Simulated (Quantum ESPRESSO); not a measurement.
## Osmium (P6_3/mmc): phonons by level of theory

How much do the vibrations of Osmium (P6_3/mmc) move from one level of theory to another?

Calculated with Quantum ESPRESSO 7.5; DFT LDA, scalar-relativistic, plane waves, JTH PAW pseudopotentials.

Report form: the programs' logs are mostly left out.

## (1) Starting point

Symmetry: P6_3/mmc, No. 194, hexagonal system. Conventional cell: a = 2.734 Å, b = 2.734 Å, c = 4.320 Å, α = 90.00°, β = 90.00°, γ = 120.00°. Nearest to Os lie 12 Os at 2.68 to 2.73 Å.

## (2) A probe with smearing

A cheap run with smearing and empty bands tells whether the crystal has a gap, which decides between fixed occupations and smearing later on.

The input, probe.in:

```
&CONTROL
  calculation = 'scf'
  prefix      = 'x'
  outdir      = './tmp'
  pseudo_dir  = './pseudo'
  tprnfor     = .true.
  tstress     = .true.
  verbosity   = 'high'
/
&SYSTEM
  ibrav       = 4
  celldm(1)   = 5.1667002
  celldm(3)   = 1.5799349
  nat         = 2
  ntyp        = 1
  ecutwfc     = 40.0
  ecutrho     = 200.0
  occupations = 'smearing'
  smearing    = 'gaussian'
  degauss     = 0.01
/
&ELECTRONS
  conv_thr         = 1.0d-07
  mixing_beta      = 0.7
  electron_maxstep = 100
/
ATOMIC_SPECIES
 Os    190.2300  Os.upf
ATOMIC_POSITIONS crystal
 Os     0.333333330   0.666666670   0.250000000
 Os     0.666666670   0.333333330   0.750000000
K_POINTS automatic
 9 9 4 0 0 0
```

Started as:

```sh
$ OMP_NUM_THREADS=1 mpirun -n 8 pw.x -nk 8 -in probe.in > probe.out
```

Run time: 2 s. Hardware: 8 MPI ranks of Intel Xeon 6975P-C (Granite Rapids), shared host; 14 s of CPU time.

Numbers from this step:

| Property | Result |
| --- | --- |
| volume per atom | 13.98 Å³ |
| pressure | -8.785 GPa |
| gap on the k-mesh | 0 eV |

No gap opens on this mesh, so smearing is kept; the start stands at -8.8 GPa.

## (3) Relaxing the cell and atoms

The relaxation runs at a cutoff a fifth above that of the response, since stress converges more slowly with the basis than frequencies do. Forces and stress are brought to rest with tight thresholds.

The input, relax.in:

```
&CONTROL
  calculation   = 'vc-relax'
  prefix        = 'x'
  outdir        = './tmp'
  pseudo_dir    = './pseudo'
  tprnfor       = .true.
  tstress       = .true.
  forc_conv_thr = 2.0d-05
  etot_conv_thr = 1.0d-07
  nstep         = 40
/
&SYSTEM
  ibrav       = 4
  celldm(1)   = 5.1667002
  celldm(3)   = 1.5799349
  nat         = 2
  ntyp        = 1
  ecutwfc     = 48
  ecutrho     = 240.0
  occupations = 'smearing'
  smearing    = 'mv'
  degauss     = 0.02
/
&ELECTRONS
  conv_thr         = 1.0d-11
  mixing_beta      = 0.7
  electron_maxstep = 100
/
&IONS
/
&CELL
  press_conv_thr = 0.2
/
ATOMIC_SPECIES
 Os    190.2300  Os.upf
ATOMIC_POSITIONS crystal
 Os     0.333333330   0.666666670   0.250000000
 Os     0.666666670   0.333333330   0.750000000
K_POINTS automatic
 15 15 8 0 0 0
```

Started as:

```sh
$ OMP_NUM_THREADS=1 mpirun -n 8 pw.x -nk 8 -in relax.in > relax.out
```

Wall time 14 s (8 MPI ranks).

Step by step:

| step | energy less that of the first step (eV) | largest force (eV/Å) | pressure (GPa) | volume (Å³) |
| --- | --- | --- | --- | --- |
| 1 | 0.0000 | 0.0000 | -8.70 | 27.96 |
| 2 | 0.0090 | 0.0000 | 11.93 | 26.74 |
| 3 | -0.0153 | 0.0000 | -0.18 | 27.42 |
| 4 | -0.0153 | 0.0000 | 0.01 | 27.41 |
| 5 | -0.0153 | 0.0000 | -0.01 | 27.41 |
| 6 | -0.0153 | 0.0000 | -0.01 | 27.41 |

| conventional cell, symmetrised | before | after | change |
| --- | --- | --- | --- |
| a (Å) | 2.734 | 2.716 | -0.7 % |
| b (Å) | 2.734 | 2.716 | -0.7 % |
| c (Å) | 4.320 | 4.291 | -0.7 % |
| volume (Å³/atom) | 13.98 | 13.71 | -2.0 % |

Final coordinates:

```cif
data_structure
_symmetry_space_group_name_H-M 'P 1'
_symmetry_Int_Tables_number 1
_cell_length_a 2.7158
_cell_length_b 2.7158
_cell_length_c 4.2915
_cell_angle_alpha 90.000
_cell_angle_beta 90.000
_cell_angle_gamma 120.000
_cell_volume 27.41
loop_
_atom_site_label
_atom_site_type_symbol
_atom_site_fract_x
_atom_site_fract_y
_atom_site_fract_z
_atom_site_occupancy
Os1 Os 0.33333 0.66667 0.25000 1
Os2 Os 0.66667 0.33333 0.75000 1
```

The last row of the table of steps is pw.x's closing run on a basis chosen anew for the final cell, so its energy can jump.

Numbers from this step:

| Item | Value |
| --- | --- |
| volume per atom | 13.71 Å³ |
| pressure | -0.01 GPa |

The volume changes by -2.0 % from the cell with which this run began.

## (4) Self-consistent run for the response

Perturbation theory inherits every error of the wavefunctions, so the threshold is set near the limit of the arithmetic. Smearing stays on, as the first look found no gap above 0.3 eV.

The input, scf.in:

```
&CONTROL
  calculation = 'scf'
  prefix      = 'x'
  outdir      = './tmp'
  pseudo_dir  = './pseudo'
  tprnfor     = .true.
  tstress     = .true.
/
&SYSTEM
  ibrav       = 4
  celldm(1)   = 5.13206164
  celldm(3)   = 1.58020856
  nat         = 2
  ntyp        = 1
  ecutwfc     = 40.0
  ecutrho     = 200.0
  occupations = 'smearing'
  smearing    = 'mv'
  degauss     = 0.02
/
&ELECTRONS
  conv_thr         = 1.0d-12
  mixing_beta      = 0.7
  electron_maxstep = 100
/
ATOMIC_SPECIES
 Os    190.2300  Os.upf
ATOMIC_POSITIONS crystal
 Os     0.333333333   0.666666667   0.250000000
 Os     0.666666667   0.333333333   0.750000000
K_POINTS automatic
 15 15 8 0 0 0
```

Started as:

```sh
$ OMP_NUM_THREADS=1 mpirun -n 8 pw.x -nk 8 -in scf.in > scf.out
```

Elapsed: 3.3 s, on 8 MPI ranks.

Read from the output:

| Quantity | Value |
| --- | --- |
| pressure | -0.09833 GPa |

The cell stands at -0.098 GPa, close enough for phonons.

## (5) Zone-centre response

At q = 0 one unit cell holds all displacements; symmetry groups them into irreducible representations that are solved one by one. With smeared occupations no response to a homogeneous field can be asked.

The input, ph.in:

```
phonons
&INPUTPH
  prefix       = 'x'
  outdir       = './tmp'
  fildyn       = 'g.dyn'
  tr2_ph       = 1.0d-18
  alpha_mix(1) = 0.4
  nmix_ph      = 8
/
0.000000000000 0.000000000000 0.000000000000
```

Started as:

```sh
$ OMP_NUM_THREADS=1 mpirun -n 8 ph.x -nk 8 -in ph.in > ph.out
```

The job ended after 23 s (8 MPI ranks).

Numbers from this step:

* largest acoustic frequency at the zone centre before the sum rule: -0.61 cm⁻¹
* highest optical zone-centre mode (no LO-TO term): 230.2 cm⁻¹
* lowest optical zone-centre mode: 168.9 cm⁻¹

The acoustic modes at Γ come out as far as 0.6 cm⁻¹ from zero, where they should vanish, a small numerical error.

## (6) Modes with the sum rule

A rigid shift of the crystal must cost nothing, but grids and finite bases break this; the acoustic sum rule is imposed before the matrix is diagonalised again.

The input, dynmat.in:

```
&INPUT
  fildyn = 'g.dyn'
  asr    = 'crystal'
  fileig = 'dynmat.eig'
/
```

Started as:

```sh
$ dynmat.x -in dynmat.in > dynmat.out
```

The job ended after 0.68 s (1 thread).

Unit eigenvectors of the mass-weighted matrix after the sum rule; no LO-TO term. Modes at Γ:

| mode | frequency (cm⁻¹) | symmetry |
| --- | --- | --- |
| 1 | 0.0 | acoustic |
| 2 | 0.0 | acoustic |
| 3 | 0.0 | acoustic |
| 4 | 168.9 | E2g |
| 5 | 168.9 | E2g |
| 6 | 230.2 | B1g |

Displacements in mode 5 (168.9 cm⁻¹), the largest set to 1:
```
Os1  0.00  1.00  0.00
Os2  0.00 -1.00  0.00
```

Displacements in mode 6 (230.2 cm⁻¹), the largest set to 1:
```
Os1  0.00  0.00  1.00
Os2  0.00  0.00 -1.00
```

The rule moves no optical mode by more than 0.1 cm⁻¹.

## (7) Relaxing the cell and atoms, PBEsol, PseudoDojo NC

Each level has its own equilibrium cell, and frequencies belong to that cell.

The potential files change with the level, under the same file names as before.

This step: DFT PBEsol, scalar-relativistic, plane waves, PseudoDojo norm-conserving pseudopotentials (Quantum ESPRESSO 7.5).

relax.in, as its differences from that of step 3:

```diff
@@ -13,8 +13,7 @@
   ibrav       = 4
-  celldm(1)   = 5.1667002
-  celldm(3)   = 1.5799349
+  celldm(1)   = 5.13206164
+  celldm(3)   = 1.58020856
   nat         = 2
   ntyp        = 1
-  ecutwfc     = 48
-  ecutrho     = 240.0
+  ecutwfc     = 89
   occupations = 'smearing'
@@ -36,4 +35,4 @@
 ATOMIC_POSITIONS crystal
- Os     0.333333330   0.666666670   0.250000000
- Os     0.666666670   0.333333330   0.750000000
+ Os     0.333333333   0.666666667   0.250000000
+ Os     0.666666667   0.333333333   0.750000000
 K_POINTS automatic
```

Started as:

```sh
$ OMP_NUM_THREADS=1 mpirun -n 8 pw.x -nk 8 -in relax.in > relax.out
```

Wall time 34 s (8 MPI ranks).

The steps of the relaxation:

| step | energy less that of the first step (eV) | largest force (eV/Å) | pressure (GPa) | volume (Å³) |
| --- | --- | --- | --- | --- |
| 1 | 0.0000 | 0.0000 | 5.47 | 27.41 |
| 2 | 0.0033 | 0.0000 | -6.50 | 28.18 |
| 3 | -0.0057 | 0.0000 | -0.06 | 27.75 |
| 4 | -0.0057 | 0.0000 | 0.00 | 27.75 |
| 5 | -0.0057 | 0.0000 | 0.00 | 27.75 |
| 6 | -0.0057 | 0.0000 | 0.00 | 27.75 |

| conventional cell, symmetrised | before | after | change |
| --- | --- | --- | --- |
| a (Å) | 2.716 | 2.727 | +0.4 % |
| b (Å) | 2.716 | 2.727 | +0.4 % |
| c (Å) | 4.291 | 4.309 | +0.4 % |
| volume (Å³/atom) | 13.71 | 13.87 | +1.2 % |

Final coordinates:

```
CELL_PARAMETERS angstrom
2.72680 0.00000 0.00000
-1.36340 2.36148 0.00000
0.00000 0.00000 4.30917
ATOMIC_POSITIONS crystal
Os 0.33333 0.66667 0.25000
Os 0.66667 0.33333 0.75000
```

Numbers from this step:

| Item | Value |
| --- | --- |
| volume per atom | 13.87 Å³ |
| pressure | 0.003000 GPa |

The volume changes by +1.2 % from the cell with which this run began.

## (8) Self-consistent run for the response, PBEsol, PseudoDojo NC

scf.in, as its differences from that of step 4:

```diff
@@ -10,8 +10,7 @@
   ibrav       = 4
-  celldm(1)   = 5.13206164
-  celldm(3)   = 1.58020856
+  celldm(1)   = 5.15291297
+  celldm(3)   = 1.58030161
   nat         = 2
   ntyp        = 1
-  ecutwfc     = 40.0
-  ecutrho     = 200.0
+  ecutwfc     = 74.0
   occupations = 'smearing'
```

Started as:

```sh
$ OMP_NUM_THREADS=1 mpirun -n 8 pw.x -nk 8 -in scf.in > scf.out
```

Elapsed: 7.3 s, on 8 MPI ranks; 57 s of CPU time.

Numbers from this step:

| Quantity | Value |
| --- | --- |
| pressure | 0.008 GPa |

## (9) Linear response at Γ, PBEsol, PseudoDojo NC

It starts from a fresh copy of the ground state of step 8.

ph.in is that of step 5.

Started as:

```sh
$ OMP_NUM_THREADS=1 mpirun -n 8 ph.x -nk 8 -in ph.in > ph.out
```

The job ended after 94 s (8 MPI ranks; 12 min of CPU time).

This step gave:

- largest acoustic frequency at the zone centre before the sum rule: -4.69 cm⁻¹
- highest optical zone-centre mode (no LO-TO term): 226.2 cm⁻¹
- lowest optical zone-centre mode: 168.4 cm⁻¹

The acoustic modes at Γ come out as far as 4.7 cm⁻¹ from zero, where they should vanish, a small numerical error.

## (10) Modes with the sum rule, PBEsol, PseudoDojo NC

dynmat.in is that of step 6.

Started as:

```sh
$ dynmat.x -in dynmat.in > dynmat.out
```

Wall time 0.64 s (1 thread).

Unit eigenvectors of the mass-weighted matrix after the sum rule; no LO-TO term. Modes at Γ:

| mode | frequency (cm⁻¹) | symmetry |
| --- | --- | --- |
| 1 | 0.0 | acoustic |
| 2 | 0.0 | acoustic |
| 3 | 0.0 | acoustic |
| 4 | 168.4 | E2g |
| 5 | 168.4 | E2g |
| 6 | 226.2 | B1g |

With PBEsol and PseudoDojo NC the highest optical mode lies at 226 cm⁻¹, -1.7 % from the first level, in a cell 1.2 % larger.

## (11) Check by a frozen phonon, PBEsol, PseudoDojo NC

The atoms are moved along one mode, by 0.015 Å at most in any Cartesian component, and the restoring forces give its frequency without the response code: a check of the response kernel of this functional.

The input, frozen.in:

```
&CONTROL
  calculation = 'scf'
  prefix      = 'x'
  outdir      = './tmp'
  pseudo_dir  = './pseudo'
  tprnfor     = .true.
/
&SYSTEM
  ibrav       = 4
  celldm(1)   = 5.15291297
  celldm(3)   = 1.58030161
  nat         = 2
  ntyp        = 1
  ecutwfc     = 74.0
  occupations = 'smearing'
  smearing    = 'mv'
  degauss     = 0.02
/
&ELECTRONS
  conv_thr         = 1.0d-11
  mixing_beta      = 0.7
  electron_maxstep = 100
/
ATOMIC_SPECIES
 Os    190.2300  Os.upf
ATOMIC_POSITIONS crystal
 Os     0.333333333   0.666666667   0.253480946
 Os     0.666666667   0.333333333   0.746519054
K_POINTS automatic
 15 15 8 0 0 0
```

Started as:

```sh
$ OMP_NUM_THREADS=1 mpirun -n 8 pw.x -nk 8 -in frozen.in > frozen.out
```

It took 10 s on 8 MPI ranks; 78 s of CPU time.

This step gave:

- frequency from the forces: 226.5 cm⁻¹
- frequency from linear response: 226.2 cm⁻¹

The forces give 226.5 cm⁻¹ against 226.2 cm⁻¹ from linear response after the sum rule.

## (12) A frozen mode, PBEsol, PseudoDojo NC

frozen.in, as its differences from that of step 11:

```diff
@@ -26,4 +26,4 @@
 ATOMIC_POSITIONS crystal
- Os     0.333333333   0.666666667   0.253480946
- Os     0.666666667   0.333333333   0.746519054
+ Os     0.338834279   0.666666667   0.250000000
+ Os     0.661165721   0.333333333   0.750000000
 K_POINTS automatic
```

Wall time 23 s (8 MPI ranks).

Read from the output:

| Quantity | Value |
| --- | --- |
| frequency from the forces | 168.5 cm⁻¹ |
| frequency from linear response | 168.4 cm⁻¹ |

The forces give 168.5 cm⁻¹ against 168.4 cm⁻¹ from linear response after the sum rule.

## (13) Relaxation, PBE, PseudoDojo NC

The potential files change with the level, under the same file names as before.

This step: DFT PBE, scalar-relativistic, plane waves, PseudoDojo norm-conserving pseudopotentials (Quantum ESPRESSO 7.5).

relax.in is that of step 7.

Started as:

```sh
$ OMP_NUM_THREADS=1 mpirun -n 8 pw.x -nk 8 -in relax.in > relax.out
```

Elapsed: 37 s, on 8 MPI ranks; 4.9 min of CPU time.

The steps of the relaxation:

| step | energy less that of the first step (eV) | largest force (eV/Å) | pressure (GPa) | volume (Å³) |
| --- | --- | --- | --- | --- |
| 1 | 0.0000 | 0.0000 | 17.21 | 27.41 |
| 2 | 0.0198 | 0.0000 | -16.90 | 29.89 |
| 3 | -0.0566 | 0.0000 | -0.53 | 28.54 |
| 4 | -0.0567 | 0.0000 | -0.04 | 28.51 |
| 5 | -0.0567 | 0.0000 | 0.00 | 28.51 |
| 6 | -0.0569 | 0.0000 | 0.00 | 28.51 |

| conventional cell, symmetrised | before | after | change |
| --- | --- | --- | --- |
| a (Å) | 2.716 | 2.752 | +1.3 % |
| b (Å) | 2.716 | 2.752 | +1.3 % |
| c (Å) | 4.291 | 4.346 | +1.3 % |
| volume (Å³/atom) | 13.71 | 14.25 | +4.0 % |

The relaxed structure:

```xyz
2
Lattice="2.7520 0.0000 0.0000 -1.3760 2.3833 0.0000 0.0000 0.0000 4.3464" Properties=species:S:1:pos:R:3 pbc="T T T"
Os    0.0000    1.5889    1.0866
Os    1.3760    0.7944    3.2598
```

This step gave:

- volume per atom: 14.25 Å³
- pressure: 0.003333 GPa

The volume changes by +4.0 % from the cell with which this run began.

## (14) Self-consistent run for the response, PBE, PseudoDojo NC

scf.in, as its differences from that of step 8:

```diff
@@ -10,4 +10,4 @@
   ibrav       = 4
-  celldm(1)   = 5.15291297
-  celldm(3)   = 1.58030161
+  celldm(1)   = 5.20052544
+  celldm(3)   = 1.57936217
   nat         = 2
```

Started as:

```sh
$ OMP_NUM_THREADS=1 mpirun -n 8 pw.x -nk 8 -in scf.in > scf.out
```

The job ended after 7.9 s (8 MPI ranks; 61 s of CPU time).

Read from the output:

```
pressure : 0.008333 GPa
```

## (15) Linear response at Γ, PBE, PseudoDojo NC

It starts from a fresh copy of the ground state of step 14.

ph.in is that of step 9.

Started as:

```sh
$ OMP_NUM_THREADS=1 mpirun -n 8 ph.x -nk 8 -in ph.in > ph.out
```

Wall time 97 s (8 MPI ranks).

This step gave:

```yaml
largest_acoustic_frequency_at_the_zone_centre_before_the_sum_rule: 0.57 cm⁻¹
highest_optical_zone_centre_mode_no_lo_to_term: 217.0 cm⁻¹
lowest_optical_zone_centre_mode: 162.6 cm⁻¹
```

The acoustic modes at Γ come out as far as 0.6 cm⁻¹ from zero, where they should vanish, a small numerical error.

## (16) Zone-centre analysis, PBE, PseudoDojo NC

dynmat.in is that of step 10.

Started as:

```sh
$ dynmat.x -in dynmat.in > dynmat.out
```

Wall time 0.64 s (1 thread).

Unit eigenvectors of the mass-weighted matrix after the sum rule; no LO-TO term. Modes at Γ:

| mode | frequency (cm⁻¹) | symmetry |
| --- | --- | --- |
| 1 | 0.0 | acoustic |
| 2 | 0.0 | acoustic |
| 3 | 0.0 | acoustic |
| 4 | 162.6 | E2g |
| 5 | 162.6 | E2g |
| 6 | 217.0 | B1g |

With PBE and PseudoDojo NC the highest optical mode lies at 217 cm⁻¹, -5.7 % from the first level, in a cell 4.0 % larger.

## (17) A frozen mode, PBE, PseudoDojo NC

frozen.in, as its differences from that of step 12:

```diff
@@ -9,4 +9,4 @@
   ibrav       = 4
-  celldm(1)   = 5.15291297
-  celldm(3)   = 1.58030161
+  celldm(1)   = 5.20052544
+  celldm(3)   = 1.57936217
   nat         = 2
@@ -26,4 +26,4 @@
 ATOMIC_POSITIONS crystal
- Os     0.338834279   0.666666667   0.250000000
- Os     0.661165721   0.333333333   0.750000000
+ Os     0.333333333   0.666666667   0.253451129
+ Os     0.666666667   0.333333333   0.746548871
 K_POINTS automatic
```

Started as:

```sh
$ OMP_NUM_THREADS=1 mpirun -n 8 pw.x -nk 8 -in frozen.in > frozen.out
```

The job ended after 9.9 s (8 MPI ranks; 77 s of CPU time).

Numbers from this step:

```
frequency from the forces      : 217.2 cm⁻¹
frequency from linear response : 217 cm⁻¹
```

The forces give 217.2 cm⁻¹ against 217.0 cm⁻¹ from linear response after the sum rule.

## (18) A frozen mode, PBE, PseudoDojo NC

frozen.in, as its differences from that of step 17:

```diff
@@ -26,4 +26,4 @@
 ATOMIC_POSITIONS crystal
- Os     0.333333333   0.666666667   0.253451129
- Os     0.666666667   0.333333333   0.746548871
+ Os     0.336480228   0.672960457   0.250000000
+ Os     0.663519772   0.327039543   0.750000000
 K_POINTS automatic
```

It took 14 s on 8 MPI ranks.

Numbers from this step:

```
frequency from the forces      : 161.6 cm⁻¹
frequency from linear response : 162.6 cm⁻¹
```

The forces give 161.6 cm⁻¹ against 162.6 cm⁻¹ from linear response after the sum rule.

## (19) Relaxation, PBE+D3(BJ), GBRV ultrasoft

The potential files change with the level, under the same file names as before.

This step: DFT PBE+D3(BJ), scalar-relativistic, plane waves, GBRV ultrasoft pseudopotentials (Quantum ESPRESSO 7.5).

relax.in, as its differences from that of step 13:

```diff
@@ -12,11 +12,15 @@
 &SYSTEM
-  ibrav       = 4
-  celldm(1)   = 5.13206164
-  celldm(3)   = 1.58020856
-  nat         = 2
-  ntyp        = 1
-  ecutwfc     = 89
-  occupations = 'smearing'
-  smearing    = 'mv'
-  degauss     = 0.02
+  ibrav           = 4
+  celldm(1)       = 5.13206164
+  celldm(3)       = 1.58020856
+  nat             = 2
+  ntyp            = 1
+  ecutwfc         = 48
+  ecutrho         = 288.0
+  occupations     = 'smearing'
+  smearing        = 'mv'
+  degauss         = 0.02
+  vdw_corr        = 'grimme-d3'
+  dftd3_version   = 4
+  dftd3_threebody = .false.
 /
```

Started as:

```sh
$ OMP_NUM_THREADS=1 mpirun -n 8 pw.x -nk 8 -in relax.in > relax.out
```

Wall time 21 s (8 MPI ranks).

Relaxation path:

| step | energy less that of the first step (eV) | largest force (eV/Å) | pressure (GPa) | volume (Å³) |
| --- | --- | --- | --- | --- |
| 1 | 0.0000 | 0.0000 | 9.23 | 27.41 |
| 2 | 0.0080 | 0.0000 | -10.29 | 28.72 |
| 3 | -0.0162 | 0.0000 | -0.17 | 28.00 |
| 4 | -0.0163 | 0.0000 | -0.01 | 27.99 |
| 5 | -0.0163 | 0.0000 | 0.01 | 27.99 |
| 6 | -0.0173 | 0.0000 | 0.01 | 27.99 |

| conventional cell, symmetrised | before | after | change |
| --- | --- | --- | --- |
| a (Å) | 2.716 | 2.734 | +0.7 % |
| b (Å) | 2.716 | 2.734 | +0.7 % |
| c (Å) | 4.291 | 4.322 | +0.7 % |
| volume (Å³/atom) | 13.71 | 13.99 | +2.1 % |

Final coordinates:

```cif
data_structure
_symmetry_space_group_name_H-M 'P 1'
_symmetry_Int_Tables_number 1
_cell_length_a 2.7343
_cell_length_b 2.7343
_cell_length_c 4.3224
_cell_angle_alpha 90.000
_cell_angle_beta 90.000
_cell_angle_gamma 120.000
_cell_volume 27.99
loop_
_atom_site_label
_atom_site_type_symbol
_atom_site_fract_x
_atom_site_fract_y
_atom_site_fract_z
_atom_site_occupancy
Os1 Os 0.33333 0.66667 0.25000 1
Os2 Os 0.66667 0.33333 0.75000 1
```

Numbers from this step:

| Property | Result |
| --- | --- |
| volume per atom | 13.99 Å³ |
| pressure | 0.005667 GPa |

The volume changes by +2.1 % from the cell with which this run began.

## (20) Ground state, PBE+D3(BJ), GBRV ultrasoft

scf.in, as its differences from that of step 14:

```diff
@@ -9,11 +9,15 @@
 &SYSTEM
-  ibrav       = 4
-  celldm(1)   = 5.20052544
-  celldm(3)   = 1.57936217
-  nat         = 2
-  ntyp        = 1
-  ecutwfc     = 74.0
-  occupations = 'smearing'
-  smearing    = 'mv'
-  degauss     = 0.02
+  ibrav           = 4
+  celldm(1)       = 5.16701989
+  celldm(3)       = 1.58083587
+  nat             = 2
+  ntyp            = 1
+  ecutwfc         = 40.0
+  ecutrho         = 240.0
+  occupations     = 'smearing'
+  smearing        = 'mv'
+  degauss         = 0.02
+  vdw_corr        = 'grimme-d3'
+  dftd3_version   = 4
+  dftd3_threebody = .false.
 /
```

Started as:

```sh
$ OMP_NUM_THREADS=1 mpirun -n 8 pw.x -nk 8 -in scf.in > scf.out
```

The job ended after 5.6 s (8 MPI ranks; 42 s of CPU time).

This step gave:

| Quantity | Value |
| --- | --- |
| pressure | 0.2793 GPa |

(Continued in part 2 of 2.)

[Host names and launcher messages were left out of these logs when they were recorded.]

[Logs are printed without paths, hosts, clocks, repeated set-up lines and the standing remarks that a program may print on its own settings, such as how far it seeks lower states.]

[Hosts, paths, dates, database ids (printed as entryN), source tags and the programs' standing remarks are cut or masked in the printed files.]
